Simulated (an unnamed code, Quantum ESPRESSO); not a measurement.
# RbPbCl3 (Pm-3m): third-order response, part 2 of 3

Which lines does RbPbCl3 (Pm-3m) show in Raman and infrared spectra?

Quantum ESPRESSO 8.0 development, patched; DFT LDA, scalar-relativistic, plane waves, PseudoDojo norm-conserving pseudopotentials.

So far. Step 2 (A first look): A gap of 2.0 eV opens on this mesh, so the crystal is taken as an insulator; the start stands at -2.6 GPa. The relaxed cell has a = 5.504 Å (conventional setting).

## 5. Self-consistent run for the response

The response is built on this ground state, so it is converged far tighter than an energy would need. With a gap, occupations are fixed, which also allows the response to an electric field.

Input file scf.in:

```
 &control
    calculation='scf',
    prefix='x',
    outdir='./tmp',
    pseudo_dir='./pseudo',
    tprnfor=.true.,
    tstress=.true.,
 /
 &system
    ibrav=0,
    nat=5,
    ntyp=3,
    ecutwfc=48.0,
    occupations='fixed',
    nbnd=24,
 /
 &electrons
    conv_thr=1.0d-12,
    mixing_beta=0.7,
    electron_maxstep=100,
 /
ATOMIC_SPECIES
 Rb     85.4678  Rb.upf
 Pb    207.2000  Pb.upf
 Cl     35.4500  Cl.upf
CELL_PARAMETERS angstrom
     5.504473335    0.000000000    0.000000000
     0.000000000    5.504473335    0.000000000
     0.000000000    0.000000000    5.504473335
ATOMIC_POSITIONS crystal
 Rb     0.500000000   0.500000000   0.500000000
 Pb     0.000000000   0.000000000   0.000000000
 Cl     0.500000000   0.000000000   0.000000000
 Cl     0.000000000   0.500000000   0.000000000
 Cl     0.000000000   0.000000000   0.500000000
K_POINTS automatic
 4 4 4 0 0 0
```

Command:

```console
$ OMP_NUM_THREADS=1 mpirun -n 4 pw.x -nk 4 -in scf.in > scf.out
```

Log:

```text
[banners, grids, parts of the stress and lines that vanish by symmetry left out]
[banner, memory and clock lines left out]
Program PWSCF v.8.0dev

[...]
kinetic-energy cutoff     =      48.0000  Ry
     charge density cutoff     =     192.0000  Ry
     scf convergence threshold =      1.0E-12
[...]
Exchange-correlation= SLA-PW-NOGX-NOGC
                           (   1   4   0   0   0   0   0)
[...]
48 Sym. Ops., with inversion, found
[...]
number of k points=    10
[...]
End of self-consistent calculation
[...]
highest occupied, lowest unoccupied level (ev):     4.1405    5.6637
!    total energy              =    -293.64548564 Ry
[...]
convergence has been achieved in  12 iterations
[...]
atom    1 type  1   force =     0.00000000    0.00000000    0.00000000
     atom    2 type  2   force =     0.00000000    0.00000000    0.00000000
     atom    3 type  3   force =     0.00000000    0.00000000    0.00000000
     atom    4 type  3   force =     0.00000000    0.00000000    0.00000000
     atom    5 type  3   force =     0.00000000    0.00000000    0.00000000
     Total force =     0.000000     Total SCF correction =     0.000000
[...]
total   stress  (Ry/bohr**3)                   (kbar)     P=       -0.15
[...]
XML data file, charge density, pseudopotentials, collected wavefunctions
```

Hardware: 4 MPI ranks of Arm Neoverse V1, shared host.

The cell stands at -0.015 GPa, close enough for phonons.

## 6. Linear response at Γ

At q = 0 one unit cell holds all displacements; symmetry groups them into irreducible representations that are solved one by one. The response to a field gives ε∞ and the Born charges, which polar modes need. Third-order response adds the Raman tensors.

Input file ph.in:

```
phonons
 &inputph
    prefix='x',
    outdir='./tmp',
    fildyn='g.dyn',
    tr2_ph=1.0d-18,
    epsil=.true.,
    lraman=.true.,
    elop=.true.,
 /
0.000000000000 0.000000000000 0.000000000000
```

Command:

```console
$ OMP_NUM_THREADS=1 mpirun -n 4 ph.x -nk 4 -in ph.in > ph.out
```

Log:

```text
[banners, grids, parts of the stress and lines that vanish by symmetry left out]
[banner, memory and clock lines left out]
Program PHONON v.8.0dev

[...]
(   1q-points):
[...]
Exchange-correlation= PW
                           (   1   4   0   0   0   0   0)
[...]
kinetic-energy cut-off    =      48.0000  Ry
     charge density cut-off    =     192.0000  Ry
     convergence threshold     =      1.0E-18
[...]
Exchange-correlation= PW
                           (   1   4   0   0   0   0   0)
[...]
q = (   0.0000000   0.0000000   0.0000000 )
     49 Sym.Ops. (with q -> -q+G )
     G cutoff =  526.2241  (  50685 G-vectors)     FFT grid: ( 45, 45, 45)
     number of k points=    10
[...]
Mode symmetry, O_h (m-3m)  point group:
[...]
Dielectric constant
[...]
End of electric fields calculation
          Dielectric constant in cartesian axis
          (       5.513699981       0.000000000       0.000000000 )
          (       0.000000000       5.513699981       0.000000000 )
          (       0.000000000       0.000000000       5.513699981 )
          Effective charges (d Force / dE) in cartesian axis without acoustic sum rule applied (asr)
           atom    1  Rb    Mean Z*:        1.28059
      Ex  (        1.28059        0.00000        0.00000 )
      Ey  (        0.00000        1.28059        0.00000 )
      Ez  (        0.00000        0.00000        1.28059 )
           atom    2  Pb    Mean Z*:        3.94118
      Ex  (        3.94118        0.00000        0.00000 )
      Ey  (        0.00000        3.94118        0.00000 )
      Ez  (        0.00000        0.00000        3.94118 )
           atom    3  Cl    Mean Z*:       -1.96717
      Ex  (       -4.94596        0.00000        0.00000 )
      Ey  (        0.00000       -0.47778        0.00000 )
      Ez  (        0.00000        0.00000       -0.47778 )
           atom    4  Cl    Mean Z*:       -1.96717
      Ex  (       -0.47778        0.00000        0.00000 )
      Ey  (        0.00000       -4.94596        0.00000 )
      Ez  (        0.00000        0.00000       -0.47778 )
           atom    5  Cl    Mean Z*:       -1.96717
      Ex  (       -0.47778        0.00000        0.00000 )
      Ey  (        0.00000       -0.47778        0.00000 )
      Ez  (        0.00000        0.00000       -4.94596 )
          Effective charges Sum: Mean:       -0.67974
[...]
Effective charges (d Force / dE) in cartesian axis with asr applied:
           atom    1  Rb    Mean Z*:        1.41654
[...]
atom    2  Pb    Mean Z*:        4.07713
[...]
atom    3  Cl    Mean Z*:       -1.83122
[...]
atom    4  Cl    Mean Z*:       -1.83122
[...]
atom    5  Cl    Mean Z*:       -1.83122
[...]
Dielectric constant from finite-differences
          (       5.513228647       0.000000000       0.000000000 )
          (       0.000000000       5.513228647       0.000000000 )
          (       0.000000000       0.000000000       5.513228647 )
[...]
(       0.000000000       0.000000000       0.000000000 )
          (       0.000000000       0.000000000       0.000000000 )
          (       0.000000000      -0.000000000       0.000000000 )
          (       0.000000000       0.000000000      -0.000000000 )
          (       0.000000000       0.000000000       0.000000000 )
          (      -0.000000000       0.000000000       0.000000000 )
          (       0.000000000      -0.000000000       0.000000000 )
          (       0.000000000       0.000000000       0.000000000 )
[...]
(       0.000000000       0.000000000       0.000000000 )
          (      -0.000000000       0.000000000       0.000000000 )
          (       0.000000000       0.000000000       0.000000000 )
          (       0.000000000       0.000000000       0.000000000 )
          (       0.000000000       0.000000000       0.000000000 )
[...]
Representation #   1 modes #   1   2   3
[...]
End of self-consistent calculation
     Convergence has been achieved
     Representation #   2 modes #   4   5   6
[...]
End of self-consistent calculation
     Convergence has been achieved
     Representation #   3 modes #   7   8   9
[...]
End of self-consistent calculation
     Convergence has been achieved
     Representation #   4 modes #  10  11  12
[...]
End of self-consistent calculation
     Convergence has been achieved
     Representation #   5 modes #  13  14  15
[...]
End of self-consistent calculation
     Convergence has been achieved
[...]
Dielectric constant in cartesian axis
          (       5.513699981       0.000000000       0.000000000 )
          (       0.000000000       5.513699981       0.000000000 )
          (       0.000000000       0.000000000       5.513699981 )
          Effective charges (d Force / dE) in cartesian axis without acoustic sum rule applied (asr)
           atom    1  Rb    Mean Z*:        1.28059
      Ex  (        1.28059        0.00000        0.00000 )
      Ey  (        0.00000        1.28059        0.00000 )
      Ez  (        0.00000        0.00000        1.28059 )
           atom    2  Pb    Mean Z*:        3.94118
      Ex  (        3.94118        0.00000        0.00000 )
      Ey  (        0.00000        3.94118        0.00000 )
      Ez  (        0.00000        0.00000        3.94118 )
           atom    3  Cl    Mean Z*:       -1.96717
      Ex  (       -4.94596        0.00000        0.00000 )
      Ey  (        0.00000       -0.47778        0.00000 )
      Ez  (        0.00000        0.00000       -0.47778 )
           atom    4  Cl    Mean Z*:       -1.96717
      Ex  (       -0.47778        0.00000        0.00000 )
      Ey  (        0.00000       -4.94596        0.00000 )
      Ez  (        0.00000        0.00000       -0.47778 )
           atom    5  Cl    Mean Z*:       -1.96717
      Ex  (       -0.47778        0.00000        0.00000 )
      Ey  (        0.00000       -0.47778        0.00000 )
      Ez  (        0.00000        0.00000       -4.94596 )
          Effective charges Sum: Mean:       -0.67974
[...]
Effective charges (d Force / dE) in cartesian axis with asr applied:
           atom    1  Rb    Mean Z*:        1.41654
[...]
atom    2  Pb    Mean Z*:        4.07713
[...]
atom    3  Cl    Mean Z*:       -1.83122
[...]
atom    4  Cl    Mean Z*:       -1.83122
[...]
atom    5  Cl    Mean Z*:       -1.83122
[...]
q = (    0.000000000   0.000000000   0.000000000 )
[...]
freq (    1) =      -1.767967 [THz] =     -58.973042 [cm-1]
     freq (    2) =      -1.767967 [THz] =     -58.973042 [cm-1]
     freq (    3) =      -1.767967 [THz] =     -58.973042 [cm-1]
     freq (    4) =      -1.527341 [THz] =     -50.946616 [cm-1]
     freq (    5) =      -1.527341 [THz] =     -50.946616 [cm-1]
     freq (    6) =      -1.527341 [THz] =     -50.946616 [cm-1]
     freq (    7) =       0.008258 [THz] =       0.275471 [cm-1]
     freq (    8) =       0.008258 [THz] =       0.275471 [cm-1]
     freq (    9) =       0.008258 [THz] =       0.275471 [cm-1]
     freq (   10) =       1.053845 [THz] =      35.152482 [cm-1]
     freq (   11) =       1.053845 [THz] =      35.152482 [cm-1]
     freq (   12) =       1.053845 [THz] =      35.152482 [cm-1]
     freq (   13) =       5.091582 [THz] =     169.836909 [cm-1]
     freq (   14) =       5.091582 [THz] =     169.836909 [cm-1]
     freq (   15) =       5.091582 [THz] =     169.836909 [cm-1]
[...]
Mode symmetry, O_h (m-3m)  point group:
     freq (   1-   3) =        -59.0  [cm-1]   --> T_1u G_15  G_4- I
     freq (   4-   6) =        -50.9  [cm-1]   --> T_2u G_25  G_5-
     freq (   7-   9) =          0.3  [cm-1]   --> T_1u G_15  G_4- I
     freq (  10-  12) =         35.2  [cm-1]   --> T_1u G_15  G_4- I
     freq (  13-  15) =        169.8  [cm-1]   --> T_1u G_15  G_4- I
```

Hardware: 4 MPI ranks.

This step gave:

```yaml
miss_of_the_charge_sum_rule: 0.6798 e
largest_acoustic_frequency_at_the_zone_centre_before_the_sum_rule: 0.28 cm⁻¹
highest_optical_zone_centre_mode_no_lo_to_term: 169.8 cm⁻¹
lowest_optical_zone_centre_mode: -58.97 cm⁻¹
mean_high_frequency_dielectric_constant: 5.514
largest_born_charge_in_size_third_of_the_trace: 3.941 e
```

Born charge (rows field, columns displacement), before the sum rule (e), principal values of the symmetric part by kind of site:

| atom | atoms with these values | low | middle | high | mean |
| --- | --- | --- | --- | --- | --- |
| Rb1 | 1 | 1.28 | 1.28 | 1.28 | 1.28 |
| Pb2 | 1 | 3.94 | 3.94 | 3.94 | 3.94 |
| Cl3 | 3 | -4.95 | -0.48 | -0.48 | -1.97 |

In full for Rb1:

```
1.28 0.00 0.00
0.00 1.28 0.00
0.00 0.00 1.28
```

High-frequency dielectric tensor:

```
5.51 0.00 0.00
0.00 5.51 0.00
0.00 0.00 5.51
```

The acoustic modes at Γ come out as far as 0.3 cm⁻¹ from zero, where they should vanish, a small numerical error; the Born charges miss their sum rule by 0.68 e, too much: mesh or cutoff is short for the field response. The lowest optical mode is imaginary, 59i cm⁻¹, an instability at this level and on this k mesh.

## 7. Zone-centre analysis

A rigid shift of the crystal must cost nothing, but grids and finite bases break this; the acoustic sum rule is imposed before the matrix is diagonalised again. With Born charges the intensities follow; a static dielectric tensor has no meaning with imaginary modes.

Input file dynmat.in:

```
 &input
    fildyn='g.dyn',
    asr='simple',
    fileig='dynmat.eig',
    lperm=.true.,
 /
```

Command:

```console
$ dynmat.x -in dynmat.in > dynmat.out
```

Log:

```text
[banner, memory and clock lines left out]
Program DYNMAT v.8.0dev

     Reading Dynamical Matrix from file g.dyn
     ...Force constants read
     ...epsilon and Z* read
     ...Raman cross sections read
     Warning: the effective charges add up to -0.6797, and the sum rule sets the sum to  0.0000.
     For an ion set tot_charge. Else the cell is too small or the k points are too few
     A direction for q was not specified:TO-LO splitting will be absent

     Polarizability (A^3 units)
     multiply by 0.399271 for Clausius-Mossotti correction (not under assume_isolated = 'mt')
        59.905976    0.000000    0.000000
         0.000000   59.905976    0.000000
         0.000000    0.000000   59.905976

     IR activities are in (D/A)^2/amu units

# mode   [cm-1]    [THz]      IR
    1    -58.96   -1.7676    0.5288
    2    -58.96   -1.7676    0.5288
    3    -58.96   -1.7676    0.5288
    4    -50.93   -1.5267    0.0000
    5    -50.93   -1.5267    0.0000
    6    -50.93   -1.5267    0.0000
    7     -0.00   -0.0000    0.0000
    8      0.00    0.0000    0.0000
    9      0.00    0.0000    0.0000
   10     35.16    1.0539    0.1438
   11     35.16    1.0539    0.1438
   12     35.16    1.0539    0.1438
   13    169.84    5.0915   16.9293
   14    169.84    5.0915   16.9293
   15    169.84    5.0915   16.9293

Electronic dielectric permittivity tensor (relative, adimensional)
         5.513700    0.000000    0.000000
         0.000000    5.513700    0.000000
         0.000000    0.000000    5.513700

 ... with zone-center polar mode contributions
        14.507105    0.000000   -0.000000
         0.000000   14.507105   -0.000000
        -0.000000   -0.000000   14.507105

[end of the log left out, with the tail of the file of modes that dynmat.x writes under the same name]
```

This step gave:

| Property | Result |
| --- | --- |
| lowest optical zone-centre mode | -58.96 cm⁻¹ |

Unit eigenvectors of the mass-weighted matrix after the sum rule; no LO-TO term. Modes at Γ, with each element's share of the kinetic energy (negative means imaginary):

| mode | frequency (cm⁻¹) | Rb % | Pb % | Cl % |
| --- | --- | --- | --- | --- |
| 1 | -59.0 | 38 | 0 | 62 |
| 2 | -59.0 | 38 | 0 | 62 |
| 3 | -59.0 | 38 | 0 | 62 |
| 4 | -50.9 | 0 | 0 | 100 |
| 5 | -50.9 | 0 | 0 | 100 |
| 6 | -50.9 | 0 | 0 | 100 |
| 7 | 0.0 | 21 | 52 | 27 |
| 8 | 0.0 | 21 | 52 | 27 |
| 9 | 0.0 | 21 | 52 | 27 |
| 10 | 35.2 | 40 | 34 | 26 |
| 11 | 35.2 | 40 | 34 | 26 |
| 12 | 35.2 | 40 | 34 | 26 |
| 13 | 169.8 | 0 | 14 | 86 |
| 14 | 169.8 | 0 | 14 | 86 |
| 15 | 169.8 | 0 | 14 | 86 |

Displacements in mode 3 (-59.0 cm⁻¹), the largest set to 1:
```
Rb1 -0.01 -0.01  0.72
Pb2  0.00  0.00  0.04
Cl3  0.00  0.02 -1.00
Cl4  0.01  0.00 -1.00
Cl5  0.01  0.02  0.05
```

Displacements in mode 13 (169.8 cm⁻¹), the largest set to 1:
```
Rb1 -0.01  0.00  0.00
Pb2 -0.17  0.00  0.00
Cl3  1.00  0.00  0.00
Cl4  0.00  0.00  0.00
Cl5  0.00  0.00  0.00
```

Degenerate modes summed, no LO-TO term; imaginary modes left out. Lines of the infrared spectrum (strongest = 100):

| position (cm⁻¹) | lines merged | IR intensity, relative |
| --- | --- | --- |
| 35 | 3 | 0.8 |
| 170 | 3 | 100 |

The rule moves no optical mode by more than 0.1 cm⁻¹.

## 8. Sum rules set otherwise (asr crystal)

The rule can be imposed in more than one way; the choices should agree where the raw error is small.

Input file dynmat.in:

```
 &input
    fildyn='g.dyn',
    asr='crystal',
    fileig='dynmat.eig',
    lperm=.true.,
 /
```

Command:

```console
$ dynmat.x -in dynmat.in > dynmat.out
```

Log:

```text
[banner, memory and clock lines left out]
Program DYNMAT v.8.0dev

     Reading Dynamical Matrix from file g.dyn
     ...Force constants read
     ...epsilon and Z* read
     ...Raman cross sections read
     Warning: the effective charges add up to -0.6797, and the sum rule sets the sum to  0.0000.
     For an ion set tot_charge. Else the cell is too small or the k points are too few
     Acoustic Sum Rule: || Z*(ASR) - Z*(orig)|| =    5.265252E-01
     Acoustic Sum Rule: ||dyn(ASR) - dyn(orig)||=    1.830661E-05
     A direction for q was not specified:TO-LO splitting will be absent

     Polarizability (A^3 units)
     multiply by 0.399271 for Clausius-Mossotti correction (not under assume_isolated = 'mt')
        59.905976    0.000000    0.000000
         0.000000   59.905976    0.000000
         0.000000    0.000000   59.905976

     IR activities are in (D/A)^2/amu units

# mode   [cm-1]    [THz]      IR
    1    -58.97   -1.7678    0.5287
    2    -58.97   -1.7678    0.5287
    3    -58.97   -1.7678    0.5287
    4    -50.95   -1.5273    0.0000
    5    -50.95   -1.5273    0.0000
    6    -50.95   -1.5273    0.0000
    7     -0.00   -0.0000    0.0000
    8      0.00    0.0000    0.0000
    9      0.00    0.0000    0.0000
   10     35.16    1.0542    0.1439
   11     35.16    1.0542    0.1439
   12     35.16    1.0542    0.1439
   13    169.84    5.0916   16.9293
   14    169.84    5.0916   16.9293
   15    169.84    5.0916   16.9293

Electronic dielectric permittivity tensor (relative, adimensional)
         5.513700    0.000000    0.000000
         0.000000    5.513700    0.000000
         0.000000    0.000000    5.513700

 ... with zone-center polar mode contributions
        14.507070   -0.000000    0.000000
        -0.000000   14.507070   -0.000000
         0.000000   -0.000000   14.507070

[end of the log left out, with the tail of the file of modes that dynmat.x writes under the same name]
```

Numbers from this step:

```yaml
lowest_optical_zone_centre_mode: -58.97 cm⁻¹
```

Zone-centre frequencies as printed; negative means imaginary. Modes:

| mode | frequency (cm⁻¹) |
| --- | --- |
| 1 | -58.97 |
| 2 | -58.97 |
| 3 | -58.97 |
| 4 | -50.95 |
| 5 | -50.95 |
| 6 | -50.95 |
| 7 | 0 |
| 8 | 0 |
| 9 | 0 |
| 10 | 35.16 |
| 11 | 35.16 |
| 12 | 35.16 |
| 13 | 169.8 |
| 14 | 169.8 |
| 15 | 169.8 |

Against the first rule no mode moves by more than 0.1 cm⁻¹.

## 9. Sum rules set otherwise: a sum rule for molecules or wires on a crystal

This rule also removes rotations, which suits wires and not a crystal; it is tried to see the harm.

Input file dynmat.in:

```
 &input
    fildyn='g.dyn',
    asr='one-dim',
    fileig='dynmat.eig',
    lperm=.true.,
 /
```

Command:

```console
$ dynmat.x -in dynmat.in > dynmat.out
```

Log:

```text
[banner, memory and clock lines left out]
Program DYNMAT v.8.0dev

     Reading Dynamical Matrix from file g.dyn
     ...Force constants read
     ...epsilon and Z* read
     ...Raman cross sections read
     Warning: the effective charges add up to -0.6797, and the sum rule sets the sum to  0.0000.
     For an ion set tot_charge. Else the cell is too small or the k points are too few
asr rotation axis in 1D system=    3
     Acoustic Sum Rule: || Z*(ASR) - Z*(orig)|| =    5.265252E-01
     Acoustic Sum Rule: ||dyn(ASR) - dyn(orig)||=    1.172452E-02
     Message from routine dynmat:
     WARNING: the charges keep any dipole. Ignore the strengths of the modes set to zero; with q typed a rigid rotation may get a frequency
     A direction for q was not specified:TO-LO splitting will be absent

     Polarizability (A^3 units)
     multiply by 0.399271 for Clausius-Mossotti correction (not under assume_isolated = 'mt')
        59.905976    0.000000    0.000000
         0.000000   59.905976    0.000000
         0.000000    0.000000   59.905976

     IR activities are in (D/A)^2/amu units

# mode   [cm-1]    [THz]      IR
    1    -60.03   -1.7995    0.3547
    2    -58.97   -1.7678    0.5287
    3    -58.97   -1.7678    0.5287
    4    -50.95   -1.5273    0.0000
    5    -50.95   -1.5273    0.0000
    6     -5.96   -0.1788    0.0177
    7     -0.00   -0.0000    0.0039
    8     -0.00   -0.0000    0.2465
    9      0.00    0.0000    0.0647
   10      0.00    0.0000    0.0011
   11     35.16    1.0542    0.1439
   12     35.16    1.0542    0.1439
   13    169.12    5.0702   16.9132
   14    169.84    5.0916   16.9293
   15    169.84    5.0916   16.9293

Electronic dielectric permittivity tensor (relative, adimensional)
         5.513700    0.000000    0.000000
         0.000000    5.513700    0.000000
         0.000000    0.000000    5.513700

 ... with zone-center polar mode contributions
        13.791318    0.715751   -0.000000
         0.715751   13.791318   -0.000000
        -0.000000   -0.000000   14.507070

[end of the log left out, with the tail of the file of modes that dynmat.x writes under the same name]
```

The run ended normally, but on settings that are not sound.

The fault: a sum rule for molecules or wires on a crystal; 1 optical mode is projected out to zero frequency, as if it were a rotation.

For a crystal the rule has to be 'simple' or 'crystal'.

Zone-centre frequencies as printed; negative means imaginary. Modes:

| mode | frequency (cm⁻¹) |
| --- | --- |
| 1 | -60.03 |
| 2 | -58.97 |
| 3 | -58.97 |
| 4 | -50.95 |
| 5 | -50.95 |
| 6 | -5.96 |
| 7 | 0 |
| 8 | 0 |
| 9 | 0 |
| 10 | 0 |
| 11 | 35.16 |
| 12 | 35.16 |
| 13 | 169.1 |
| 14 | 169.8 |
| 15 | 169.8 |

(Continued in part 3 of 3.)

[Host names and launcher messages were left out of these logs when they were recorded.]

[Logs are printed without paths, hosts, clocks, repeated set-up lines and the standing remarks that a program may print on its own settings, such as how far it seeks lower states.]

[Hosts, paths, dates, database ids (printed as entryN), source tags and the programs' standing remarks are cut or masked in the printed files.]
